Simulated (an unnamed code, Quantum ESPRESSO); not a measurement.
# BaS: heat capacity C_V against temperature, fitted and tested on a withheld row

System: BaS, 1 Ba and 1 S in the cell, space group Fm-3m. Cell as run: a = 4.544, b = 4.544, c = 4.544 Å, angles 60.0, 60.0, 60.0°, 2 atoms.

Method: DFT PBE, scalar-relativistic, plane waves, PseudoDojo norm-conserving pseudopotentials (Quantum ESPRESSO 7.5). Settings shared by all rows: cutoff 57 Ry, 6×6×6 k-mesh, fixed occupations, 2×2×2 q-mesh, acoustic sum rule “crystal”, DOS mesh 12×12×12. These are harmonic frequencies at zero temperature: anharmonic shifts and linewidths and thermal expansion are left out. Spin-orbit coupling is left out, which can matter for the heavy elements here.

Harmonic thermodynamic functions per atom, summed over the density of states scaled to three modes an atom; melting is ignored.

The table, with one value held back:

| temperature (K) | heat capacity C_V (J/mol-atom/K) |
| --- | --- |
| 0 | 0.00 |
| 50 | 10.72 |
| 100 | 18.96 |
| 200 | 23.15 |
| 300 | 24.12 |
| 400 | 24.47 |
| 500 | ? |
| 600 | 24.73 |
| 700 | 24.79 |
| 800 | 24.82 |
| 900 | 24.85 |
| 1000 | 24.87 |

**Question.** Choose a law, fit it, and give the withheld heat capacity C_V (temperature = 500 K).

**Law.** At high temperature the harmonic heat capacity approaches 3R as C_V = 3R (1 − Θ²/20T² + b/T⁴), a parabola in 1/T², with Θ the second-moment Debye temperature. Only rows above 0.85 × 3R are used. In symbols, C_V = c0 + c1 w + c2 w², w = 10⁴/T², with heat capacity C_V in J/mol-atom/K.

**Fit.** Least squares on 8 rows gives c0 = 24.9428, c1 = -7.6353 and c2 = 1.861.

| temperature (K) | w | computed | fit | computed − fit |
| --- | --- | --- | --- | --- |
| 200 | 0.25 | 23.15 | 23.150 | 0.000 |
| 300 | 0.11111 | 24.12 | 24.117 | 0.003 |
| 400 | 0.0625 | 24.47 | 24.473 | -0.003 |
| 600 | 0.027778 | 24.73 | 24.732 | -0.002 |
| 700 | 0.020408 | 24.79 | 24.788 | 0.002 |
| 800 | 0.015625 | 24.82 | 24.824 | -0.004 |
| 900 | 0.012346 | 24.85 | 24.849 | 0.001 |
| 1000 | 0.01 | 24.87 | 24.867 | 0.003 |

The intercept, 24.94, stands against 3R = 24.94 J/(mol K). From the linear term, Θ = √(−20 × 10⁴ c1 / c0) = 247 K.

**Prediction.** At temperature = 500 K, w = 0.04, so the law predicts 24.640 J/mol-atom/K. The computed value is 24.64 J/mol-atom/K, within one unit of its last digit of the prediction. The row lies between fitted rows, so this is an interpolation. The miss is of the size of the rounding of the printed values.

Measured cost of this study's runs, whether or not they are used above (PBE, BaS, 2 atoms, k-mesh 6×6×6, cutoff 57 Ry), on shared hosts:

| program | run | q-mesh | hardware | wall time |
| --- | --- | --- | --- | --- |
| Quantum ESPRESSO's pw.x | SCF | – | 2 MPI ranks of Arm Neoverse V2 | 10 s |
| Quantum ESPRESSO's ph.x | phonons by linear response | 2×2×2 | 2 MPI ranks of Arm Neoverse V2 | 8.4 min |
| Quantum ESPRESSO's matdyn.x | phonon density of states | 2×2×2 | 1 thread of Arm Neoverse V2 | 1.3 s |

Each time is that of one step. Some steps read the files of earlier runs, which need not all be listed here.

[Hosts, paths, dates, database ids (printed as entryN), source tags and the programs' standing remarks are cut or masked in the printed files.]
